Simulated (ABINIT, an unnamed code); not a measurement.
# GdP (Fm-3m): zone-centre phonons

Wanted: the vibrations of GdP (Fm-3m) at Γ, by two programs.

Method: DFT PBE, scalar-relativistic, plane waves, PseudoDojo norm-conserving, 4f in core pseudopotentials, in ABINIT 10.8.3.

This is a report of a sequence of runs, with most program output left out.

### 1. The starting structure

The structure is cubic, space group Fm-3m (No. 225). Conventional cell: a = 5.724 Å, b = 5.724 Å, c = 5.724 Å, α = 90.00°, β = 90.00°, γ = 90.00°. Nearest to Gd lie 6 P at 2.86 Å. Nearest to P lie 6 Gd at 2.86 Å. Farther neighbours are not listed.

Coordinates:

```cif
data_structure
_symmetry_space_group_name_H-M 'P 1'
_symmetry_Int_Tables_number 1
_cell_length_a 4.0476
_cell_length_b 4.0476
_cell_length_c 4.0476
_cell_angle_alpha 60.000
_cell_angle_beta 60.000
_cell_angle_gamma 60.000
_cell_volume 46.89
loop_
_atom_site_label
_atom_site_type_symbol
_atom_site_fract_x
_atom_site_fract_y
_atom_site_fract_z
_atom_site_occupancy
Gd1 Gd 0.00000 0.00000 0.00000 1
P2 P 0.50000 0.50000 0.50000 1
```

### 2. Relaxing the cell and atoms

The harmonic expansion needs vanishing forces, and a free crystal bears no stress, so cell and atoms are brought to rest. Stress is more sensitive to the basis than forces are: the last 3 Ha under the cutoff are smoothed with ecutsm, and the cutoff is raised above that of the later runs.

The starting cell comes from a relaxation made beforehand in the unnamed code (PBE, NC, 4f in core).

Contents of relax.abi:

```
# relaxation
ionmov 2
optcell 2
dilatmx 1.08
ntime 40
tolmxf 1.0d-05
tolvrs 1.0d-14
prtwf 0
prtden 0
chksymtnons 0

# basis, mesh and filling
ecut 28.0
ecutsm 3.0
ngkpt 10 10 10
nshiftk 1
shiftk 0.0 0.0 0.0
istwfk *1
occopt 7
tsmear 0.01
nband 14
nstep 100
diemac 1000000.0
prtebands 0
prtgsr 0
useylm 1

# cell and atoms
acell 7.648829226 7.648829226 7.648829226
rprim 
    0.0 0.7071067812 0.7071067812
    0.7071067812 0.0 0.7071067812
    0.7071067812 0.7071067812 0.0
ntypat 2
znucl 64 15
natom 2
typat 1 2
xred 
    0.0 0.0 0.0
    0.5 0.5 0.5
pp_dirpath "./pseudo"
pseudos "Gd.upf, P.upf"
```

Run with:

```sh
$ OMP_NUM_THREADS=1 mpirun -n 4 abinit relax.abi > relax.log
```

Little changed from the start: no atom moved by 0.005 Å and no cell edge by 0.1 %.

This step gave:

- volume per atom: 23.44 Å³
- pressure: 1.05e-5 GPa
- gap on the k-mesh: 0 eV

### 3. Ground state

First-order wavefunctions inherit every error of the ground state, hence the very tight tolvrs. Occupations are smeared.

Contents of gs.abi:

```
# ground state
tolvrs 1.0d-16
prtden 1
prtwf 1

# basis, mesh and filling
ecut 22.0
ngkpt 12 12 12
nshiftk 1
shiftk 0.0 0.0 0.0
istwfk *1
occopt 7
tsmear 0.01
nband 14
nstep 100
diemac 1000000.0
prtebands 0
prtgsr 0
useylm 1

# cell and atoms
acell 7.647866298 7.647866298 7.647866298
rprim 
    0.0 0.7071067812 0.7071067812
    0.7071067812 0.0 0.7071067812
    0.7071067812 0.7071067812 0.0
ntypat 2
znucl 64 15
natom 2
typat 1 2
xred 
    0.0 0.0 0.0
    0.5 0.5 0.5
pp_dirpath "./pseudo"
pseudos "Gd.upf, P.upf"
```

Run with:

```sh
$ OMP_NUM_THREADS=1 mpirun -n 4 abinit gs.abi > gs.log
```

Read from the output:

```
pressure : -0.1618 GPa
```

The cell stands at -0.16 GPa: the relaxation ran with a smoothed and higher cutoff and on another k mesh.

### 4. Zone-centre response

At q = 0 one unit cell holds all displacements. The response is solved for single atoms along the cell's directions, and symmetry skips those that follow from others. The crystal is treated as a metal, which screens a static field, so no field response is asked.

Contents of dfpt_gamma.abi:

```

# common to the responses
getwfk_filepath "gso_WFK"
kptopt 2
nqpt 1
qpt 0.0 0.0 0.0
asr 0
chneut 0

# displacements
rfphon 1
rfatpol 1 2
rfdir 1 1 1
tolvrs 1.0d-10
prtwf 0

# basis, mesh and filling
ecut 22.0
ngkpt 12 12 12
nshiftk 1
shiftk 0.0 0.0 0.0
istwfk *1
occopt 7
tsmear 0.01
nband 14
nstep 100
diemac 1000000.0
prtebands 0
prtgsr 0
useylm 1

# cell and atoms
acell 7.647866298 7.647866298 7.647866298
rprim 
    0.0 0.7071067812 0.7071067812
    0.7071067812 0.0 0.7071067812
    0.7071067812 0.7071067812 0.0
ntypat 2
znucl 64 15
natom 2
typat 1 2
xred 
    0.0 0.0 0.0
    0.5 0.5 0.5
pp_dirpath "./pseudo"
pseudos "Gd.upf, P.upf"
```

Run with:

```sh
$ OMP_NUM_THREADS=1 mpirun -n 4 abinit dfpt_gamma.abi > dfpt_gamma.log
```

This step gave:

* largest acoustic frequency at the zone centre before the sum rule: 3.72 cm⁻¹
* highest optical zone-centre mode (no LO-TO term): 218.2 cm⁻¹
* lowest optical zone-centre mode: 218.2 cm⁻¹

The acoustic modes at Γ come out as far as 3.7 cm⁻¹ from zero, where they should vanish, a small numerical error.

### 5. Modes with the sum rule

anaddb reads the merged derivatives and imposes the acoustic sum rule.

Contents of anaddb.abi:

```
ddb_filepath "gamma_DDB"
output_file "anaddb.abo"
outdata_prefix "anaddb"
asr 1
chneut 1
enunit 2
eivec 1
nph1l 1
qph1l 0.0 0.0 0.0 1.0
```

Contents of mrgddb.in:

```
gamma_DDB
merged
2
dfpt_gammao_DDB
gso_DDB
```

Run with:

```sh
$ mrgddb < mrgddb.in > mrgddb.log
$ OMP_NUM_THREADS=1 anaddb anaddb.abi > anaddb.log
```

This step gave:

| Property | Result |
| --- | --- |
| highest optical zone-centre mode (no LO-TO term) | 218.3 cm⁻¹ |
| lowest optical zone-centre mode | 218.3 cm⁻¹ |

No LO-TO term; unit eigenvectors of the mass-weighted matrix, from anaddb's displacements. Modes at Γ, with each element's share of the kinetic energy:

| mode | frequency (cm⁻¹) | symmetry | Gd % | P % |
| --- | --- | --- | --- | --- |
| 1 | 0.0 | acoustic | 84 | 16 |
| 2 | 0.0 | acoustic | 84 | 16 |
| 3 | 0.0 | acoustic | 84 | 16 |
| 4 | 218.3 | T1u | 16 | 84 |
| 5 | 218.3 | T1u | 16 | 84 |
| 6 | 218.3 | T1u | 16 | 84 |

Displacements in mode 4 (218.3 cm⁻¹), the largest set to 1:
```
Gd1  0.00  0.00 -0.20
P2   0.00  0.00  1.00
```

The rule moves no optical mode by more than 0.1 cm⁻¹.

### 6. Sum rules set otherwise (asr 0)

Without the rule the raw error of the acoustic modes shows.

anaddb.abi, as its differences from that of step 5:

```diff
@@ -3,4 +3,4 @@
 outdata_prefix "anaddb"
-asr 1
-chneut 1
+asr 0
+chneut 0
 enunit 2
```

mrgddb.in is that of step 5.

Read from the output:

- highest optical zone-centre mode (no LO-TO term): 218.2 cm⁻¹
- lowest optical zone-centre mode: 218.2 cm⁻¹

Zone-centre frequencies as printed; negative means imaginary. Modes:

```csv
mode,frequency (cm⁻¹)
1,3.72
2,3.72
3,3.72
4,218.2
5,218.2
6,218.2
```

### 7. A second program

A second program on the same cell, potentials, cutoff and meshes tests the implementation of the phonon response, not its convergence.

This step: DFT PBE, scalar-relativistic, plane waves, norm-conserving pseudopotentials, 4f in core (unnamed code).

Contents of input.yaml:

```yaml
crystal:
  lattice:
    - [0.0, 2.8617152773, 2.8617152773]
    - [2.8617152773, 0.0, 2.8617152773]
    - [2.8617152773, 2.8617152773, 0.0]
  atoms:
    - { symbol: Gd, position: [0.0, 0.0, 0.0] }
    - { symbol: P, position: [0.5, 0.5, 0.5] }
kpoints:
  mp_grid: { grid: [12, 12, 12] }
hamiltonian:
  xc: pbe
  pseudopotentials:
    kind: nc
    paw: { Gd: "pseudopotentials/pbe/nc/lanthanide_3plus/Gd.nc.paw" }
    accuracy: standard
scf:
  occupations: { method: gaussian, width: 0.27211 }
output:
  eigenvalues: true
basis:
  ecutwfc: 598.65
phonons:
  method: dfpt
```

Run with:

```sh
$ dft run input.yaml --threads 4 --pin off --max-ram 8192MiB --backend cpu --events-out ev --progress --plain --runs-dir out
```

Wall time 8.7 s (4 threads); peak memory 0.75 GiB.

Numbers from this step:

```
sum-rule residual before enforcement             : 8.69e-5 eV/Å²
highest optical zone-centre mode (no LO-TO term) : 218.3 cm⁻¹
lowest optical zone-centre mode                  : 218.3 cm⁻¹
```

### 8. The two compared: ABINIT PseudoDojo and the unnamed code, PseudoDojo

Numbers from this step:

* root-mean-square difference: 0.03 cm⁻¹
* largest difference: 0.03 cm⁻¹

Frequencies side by side, by row:

```csv
q (reciprocal lattice),mode,ABINIT PseudoDojo (cm⁻¹),"unnamed code, PseudoDojo (cm⁻¹)"
0 0 0,1,0,0
0 0 0,2,0,0
0 0 0,3,0,0
0 0 0,4,218.3,218.3
0 0 0,5,218.3,218.3
0 0 0,6,218.3,218.3
```

At the zone centre the largest difference (acoustic modes at Γ apart) is 0.01 % of the highest mode.

### 9. Results

```yaml
space_group_after_relaxation: Fm-3m
volume_per_atom: 23.4 Å³
highest_optical_zone_centre_mode_no_lo_to_term: 218.3 cm⁻¹
imaginary_optical_modes_at_the_zone_centre_no_q_mesh_in_this_session: none
largest_difference_from_dft_pseudodojo: 0.03 cm⁻¹
```

What this shows: At the PBE level the optical modes of GdP (Fm-3m) at the zone centre lie at 218 cm⁻¹. ABINIT PseudoDojo and the unnamed code, PseudoDojo agree to 0.03 cm⁻¹ (0.01 % of the highest mode compared) on all solved modes but the acoustic ones at Γ, without the LO-TO term. These are harmonic frequencies at zero temperature: anharmonic shifts and linewidths and thermal expansion are left out. Spin-orbit coupling is left out, which can matter for the heavy elements here. In a metal the frequencies hang on the k mesh and the smearing, most of all near Kohn anomalies. The 4f electrons are frozen in the core as for a trivalent ion, so their moments and any magnetic order are left out. The unnamed code warns that the cutoff lies 15 % under the one recommended for these files; agreement at one cutoff is not convergence. The structure comes from a database by way of an earlier relaxation and need not be the phase that is stable at ambient conditions.

[Host names and launcher messages were left out of these logs when they were recorded.]

[Logs are printed without paths, hosts, clocks, repeated set-up lines and the standing remarks that a program may print on its own settings, such as how far it seeks lower states.]

[Hosts, paths, dates, database ids (printed as entryN), source tags and the programs' standing remarks are cut or masked in the printed files.]
